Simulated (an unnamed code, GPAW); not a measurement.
# HfZrBr2 (model structure): what the settings do to the optical spectrum

Settings are changed, step by step, from a base run on HfZrBr2 (model structure). The structure is a model built here, which may or may not match a known phase. The cell is first relaxed with the unnamed code.

Program: GPAW 26.7.0. Level of theory: DFT, RPBE, plane-wave PAW (GPAW data sets), scalar-relativistic, RPA, optical limit. Results are calculated unless marked as measured.

Report form: the programs' logs are mostly left out.

## 1. Set-up

The cell holds 4 atoms: 1 Hf, 1 Zr and 2 Br. Its edges and angles: a = 3.454 Å, b = 3.454 Å, c = 36.483 Å, α = 90.0°, β = 90.0°, γ = 120.0°. The Zr of the upper face replaced by Hf in a single layer of ZrBr. Vacuum lies along c. The height across the vacuum is the one that the program set for its solve, not the one typed.

## 2. Relaxation

The structure was built or cut out here, so it is relaxed before any spectrum is computed.

This step: DFT, RPBE, plane-wave PAW, default files, scalar-relativistic, relaxation (unnamed code).

Contents of input.yaml:

```yaml
crystal:
  lattice:
    - [3.4543871521, 2.9e-09, 0.0]
    - [-1.7271935785, 2.9915870268, 0.0]
    - [0.0, 0.0, 22.34130055]
  atoms:
    - { symbol: Hf, position: [0.0, 0.0, 0.55520949] }
    - { symbol: Zr, position: [0.3333333333, 0.6666666667, 0.44479051] }
    - { symbol: Br, position: [0.0, 0.0, 0.35808121] }
    - { symbol: Br, position: [0.3333333333, 0.6666666667, 0.64191879] }
  periodic: [true, true, false]
kpoints:
  mp_grid: { grid: [8, 8, 1] }
scf:
  occupations: { method: fermi_dirac, width: 0.05 }
hamiltonian:
  xc: rpbe
output:
  forces: true
  stress: true
relax:
  f_tol: 0.02
  max_steps: 50
  cell: {}
```

Started as:

```sh
dft run input.yaml --threads 1 --pin off --max-ram 4096MiB --backend cpu --events-out ev --progress --plain --runs-dir out
```

The job ended after 67 s (1 thread of Arm Neoverse V2, shared host; peak memory 0.54 GiB).

With the open boundary the program solves in a cell lengthened to 36.5 Å along the normal; volumes below are of that cell.

The steps of the relaxation:

```
step  energy less that of the first step (eV)  largest force component (eV/Å)  volume (Å³)
   1                                   0.0000                          0.4229       377.01
   2                                   0.0352                          0.9954       380.02
   3                                  -0.0120                          0.0277       379.98
   4                                  -0.0121                          0.0103       381.13
   5                                  -0.0121                          0.0027       380.59
  6*                                  -0.0123                          0.0027       380.59
```

Relaxation steps marked * repeat the geometry before them on a plane-wave basis chosen anew for their cell, so energy and pressure can jump there. Relaxation step 2 was tried and not accepted.

The run keeps the 6 symmetry operations that it works with, so distortions that break them were not tested.

```
cell as run  before  after  change
      a (Å)   3.454  3.471  +0.5 %
      b (Å)   3.454  3.471  +0.5 %
```

The atoms that moved most (Å, along periodic axes as changes of fractional coordinates times the final cell, across vacuum about the mean position):

```
atom     dx     dy      dz  length
 Br4  0.000  0.000   0.021   0.021
 Hf1  0.000  0.000  -0.020   0.020
 Br3  0.000  0.000  -0.010   0.010
 Zr2  0.000  0.000   0.008   0.008
```

Final coordinates:

```xyz
4
Lattice="3.4707 0.0000 0.0000 -1.7354 3.0057 0.0000 0.0000 0.0000 36.4826" Properties=species:S:1:pos:R:3
Hf    0.0000    0.0000   12.3842
Zr    0.0000    2.0038    9.9456
Br    0.0000    0.0000    7.9901
Br    0.0000    2.0038   14.3627
```

The relaxation ends with a largest force component of 0.0027 eV/Å.

## 3. Ground state

First the ground state: is it a metal or has it a gap?

This step: DFT, RPBE, plane-wave PAW (GPAW data sets), scalar-relativistic, ground state (GPAW 26.7.0).

The cell differs from the one that the last finished run ended in (c 36.483 → 22.341 Å).

Contents of gs.py:

```python
from ase import Atoms
from ase.dft.bandgap import bandgap
from gpaw import GPAW, PW, FermiDirac

atoms = Atoms(['Hf', 'Zr', 'Br', 'Br'],
              cell=[[3.470738430634, 0.000000002893, 0.000000000000],
                    [-1.735369217823, 3.005747649374, 0.000000000000],
                    [0.000000000000, 0.000000000000, 22.341300550000]],
              scaled_positions=[[1.000000000000, 1.000000000000, 0.554058987500],
                                [0.333333333333, 0.666666666667, 0.444910981400],
                                [1.000000000000, 1.000000000000, 0.357379032000],
                                [0.333333333333, 0.666666666667, 0.642620968000]],
              pbc=[True, True, False])
atoms.calc = GPAW(mode=PW(450), xc='RPBE', kpts={'size': (7, 7, 1), 'gamma': True},
                  occupations=FermiDirac(0.05), maxiter=150, txt='gs.txt')
print('energy (eV)', atoms.get_potential_energy())
print('Fermi level (eV)', atoms.calc.get_fermi_level())
print('valence electrons', atoms.calc.get_number_of_electrons())
print('gap (eV)', bandgap(atoms.calc, output=None)[0])
print('direct gap (eV)', bandgap(atoms.calc, direct=True, output=None)[0])
atoms.calc.write('gs.gpw')
```

Started as:

```sh
OMP_NUM_THREADS=1 python gs.py
```

This step gave:

- energy: -20.38 eV
- Fermi energy: 0.9198 eV
- electrons: 38

There are states at the Fermi level within the smearing, so the occupations stay smeared and the carriers get a Drude term.

## 4. Bands for the response

At the fixed density, many empty bands are solved on the mesh of the response, since the spectrum sums over them.

This step: DFT, RPBE, plane-wave PAW (GPAW data sets), scalar-relativistic, bands at fixed density (GPAW 26.7.0).

Contents of nscf.py:

```python
from ase.dft.bandgap import bandgap
from gpaw import GPAW, FermiDirac

calc = GPAW('gs.gpw').fixed_density(kpts={'size': (30, 30, 1), 'gamma': True}, nbands=68, convergence={'bands': 62},
                                    occupations=FermiDirac(0.05), txt='nscf.txt')
print('gap (eV)', bandgap(calc, output=None)[0])
print('direct gap (eV)', bandgap(calc, direct=True, output=None)[0])
print('top band over the Fermi level (eV)', min(calc.get_eigenvalues(kpt=k)[61] for k in range(len(calc.get_ibz_k_points()))) - calc.get_fermi_level())
calc.write('full.gpw', mode='all')
```

Started as:

```sh
OMP_NUM_THREADS=1 python nscf.py
```

## 5. Dielectric function, RPA

Transitions between filled and empty bands, summed over the zone, give the optical response, so mesh, band count and broadening shape it.

The induced potential is part of this response.

This step: DFT, RPBE, plane-wave PAW (GPAW data sets), scalar-relativistic, RPA, optical limit (GPAW 26.7.0).

Contents of df.py:

```python
from gpaw.response.df import DielectricFunction

df = DielectricFunction('full.gpw', frequencies={'type': 'nonlinear', 'domega0': 0.03, 'omega2': 8},
                        ecut=30,
                        eta=0.1,
                        nbands=62,
                        truncation='2D',
                        rate=0.05,
                        txt='df.txt')
for direction in ['x', 'z']:
    df.get_polarizability(xc='RPA', direction=direction, filename=f'df_{direction}.csv')
```

Started as:

```sh
OMP_NUM_THREADS=1 python df.py
```

Read-outs, printed or worked out from the files:

* strongest absorbance peak: 4.372 eV
* peak absorbance: 15.73 %

The absorbance of the free sheet, E ∥ x has structure finer than the step of the table below, so its rows give means over 0.5 eV, whole bins alone (the curve runs from 0.305 to 16.2 eV). Peaks (eV: height): 1.84: 12.7, 4.38: 15.7, 6.39: 13.6, 7.10: 13.9, 8.45: 13.3, 10.52: 13.1.

Table of absorbance of the free sheet, E ∥ x by photon energy; means over each step:

```csv
photon energy (eV),"absorbance of the free sheet, E ∥ x (%)"
1.0,6.65
1.5,8.69
2.0,10.6
2.5,6.49
3.0,4.93
3.5,6.48
4.0,9.86
4.5,13.5
5.0,9.38
5.5,10.3
6.0,12.5
6.5,12.8
7.0,13.0
7.5,12.5
8.0,10.9
8.5,12.5
9.0,10.9
9.5,10.3
10.0,11.6
10.5,12.7
11.0,10.6
11.5,10.1
12.0,10.6
12.5,11.0
13.0,10.2
13.5,9.86
14.0,10.3
14.5,9.37
15.0,7.61
15.5,7.91
```

## 6. Broadening, 0.3 eV

Only the lines' width or shape changes, not the transitions.

Changes to df.py since step 5:

```diff
@@ -4,3 +4,3 @@
                         ecut=30,
-                        eta=0.1,
+                        eta=0.3,
                         nbands=62,
@@ -9,3 +9,3 @@
                         txt='df.txt')
-for direction in ['x', 'z']:
+for direction in ['x']:
     df.get_polarizability(xc='RPA', direction=direction, filename=f'df_{direction}.csv')
```

Started as:

```sh
OMP_NUM_THREADS=1 python df.py
```

Read-outs, printed or worked out from the files:

| Item | Value |
| --- | --- |
| strongest absorbance peak | 7.152 eV |
| peak absorbance | 12.72 % |

The absorbance of the free sheet has structure finer than the step of the table below, so its rows give means over 0.5 eV, whole bins alone (the curve runs from 0.305 to 16.2 eV). Peaks (eV: height): base run 1.84: 12.7, 4.38: 15.7, 6.39: 13.6, 7.10: 13.9, 8.45: 13.3, 10.52: 13.1; broadening, 0.3 eV 1.88: 9.57, 4.42: 12.1, 7.15: 12.7, 10.45: 12.0.

The runs together. Absorbance of the free sheet against photon energy; means over each step:

| photon energy (eV) | base run (%) | broadening, 0.3 eV (%) |
| --- | --- | --- |
| 1.0 | 6.65 | 5.40 |
| 1.5 | 8.69 | 7.77 |
| 2.0 | 10.6 | 9.08 |
| 2.5 | 6.49 | 7.01 |
| 3.0 | 4.93 | 5.91 |
| 3.5 | 6.48 | 6.93 |
| 4.0 | 9.86 | 9.63 |
| 4.5 | 13.5 | 11.7 |
| 5.0 | 9.38 | 10.0 |
| 5.5 | 10.3 | 10.5 |
| 6.0 | 12.5 | 11.9 |
| 6.5 | 12.8 | 12.4 |
| 7.0 | 13.0 | 12.5 |
| 7.5 | 12.5 | 12.2 |
| 8.0 | 10.9 | 11.4 |
| 8.5 | 12.5 | 11.9 |
| 9.0 | 10.9 | 11.1 |
| 9.5 | 10.3 | 10.7 |
| 10.0 | 11.6 | 11.4 |
| 10.5 | 12.7 | 11.8 |
| 11.0 | 10.6 | 10.8 |
| 11.5 | 10.1 | 10.4 |
| 12.0 | 10.6 | 10.6 |
| 12.5 | 11.0 | 10.7 |
| 13.0 | 10.2 | 10.2 |
| 13.5 | 9.86 | 9.89 |
| 14.0 | 10.3 | 9.92 |
| 14.5 | 9.37 | 9.20 |
| 15.0 | 7.61 | 8.06 |
| 15.5 | 7.91 | 7.80 |

The strongest peak, at 4.37 eV before, now lies at 7.15 eV (another peak of like height takes the lead).

## 7. Local-field cutoff, 20 eV

The size of the dielectric matrix is changed.

Contents of df.py:

```python
from gpaw.response.df import DielectricFunction

df = DielectricFunction('full.gpw', frequencies={'type': 'nonlinear', 'domega0': 0.03, 'omega2': 8},
                        ecut=20,
                        eta=0.1,
                        nbands=62,
                        truncation='2D',
                        rate=0.05,
                        txt='df.txt')
for direction in ['z']:
    df.get_polarizability(xc='RPA', direction=direction, filename=f'df_{direction}.csv')
```

Started as:

```sh
OMP_NUM_THREADS=1 python df.py
```

The local-field cutoff is low, so local fields may not be converged.

The runs together. The Im polarisability per area by photon energy; read off at these points:

```
photon energy (eV)  base run (Å)  local-field cutoff, 20 eV (Å)
               0.5       0.00183                        0.00184
               1.0       0.00262                        0.00263
               1.5       0.00438                        0.00433
               2.0       0.00706                        0.00674
               2.5       0.00596                        0.00572
               3.0        0.0154                         0.0163
               3.5        0.0171                         0.0166
               4.0        0.0208                         0.0202
               4.5        0.0365                         0.0356
               5.0        0.0440                         0.0428
               5.5        0.0476                         0.0465
               6.0        0.0476                         0.0461
               6.5        0.0623                         0.0607
               7.0        0.0852                         0.0838
               7.5        0.0852                         0.0817
               8.0        0.0624                         0.0626
               8.5        0.0968                         0.0974
               9.0         0.155                          0.158
               9.5         0.188                          0.189
              10.0         0.260                          0.258
              10.5         0.242                          0.235
              11.0         0.252                          0.244
              11.5         0.251                          0.250
              12.0         0.228                          0.221
              12.5         0.267                          0.264
              13.0         0.288                          0.285
              13.5         0.338                          0.350
              14.0         0.432                          0.437
              14.5         0.463                          0.458
              15.0         0.579                          0.530
              15.5         0.597                          0.562
              16.0         0.677                          0.650
```

## 8. Tetrahedron sum

Another way to do the sum over the zone.

Contents of df.py:

```python
from gpaw.response.df import DielectricFunction

df = DielectricFunction('full.gpw', frequencies={'type': 'nonlinear', 'domega0': 0.03, 'omega2': 8},
                        ecut=30,
                        eta=0.1,
                        nbands=62,
                        truncation='2D',
                        integrationmode='tetrahedron integration',
                        rate=0.05,
                        txt='df.txt')
for direction in ['x']:
    df.get_polarizability(xc='RPA', direction=direction, filename=f'df_{direction}.csv')
```

Started as:

```sh
OMP_NUM_THREADS=1 python df.py
```

Read-outs, printed or worked out from the files:

| Property | Result |
| --- | --- |
| strongest absorbance peak | 4.370 eV |
| peak absorbance | 16.44 % |

The tetrahedron sum gives smoother curves; where it departs from the point sum, at least one of the two isn't converged on this mesh.

[end of part 1 of 2]

[Machine, clock and banner lines and Python warnings are left out of the logs.]

[Logs are printed without paths, hosts, clocks, repeated set-up lines and the standing remarks that a program may print on its own settings, such as how far it seeks lower states.]

[Hosts, paths, dates, database ids (printed as entryN), source tags and the programs' standing remarks are cut or masked in the printed files.]
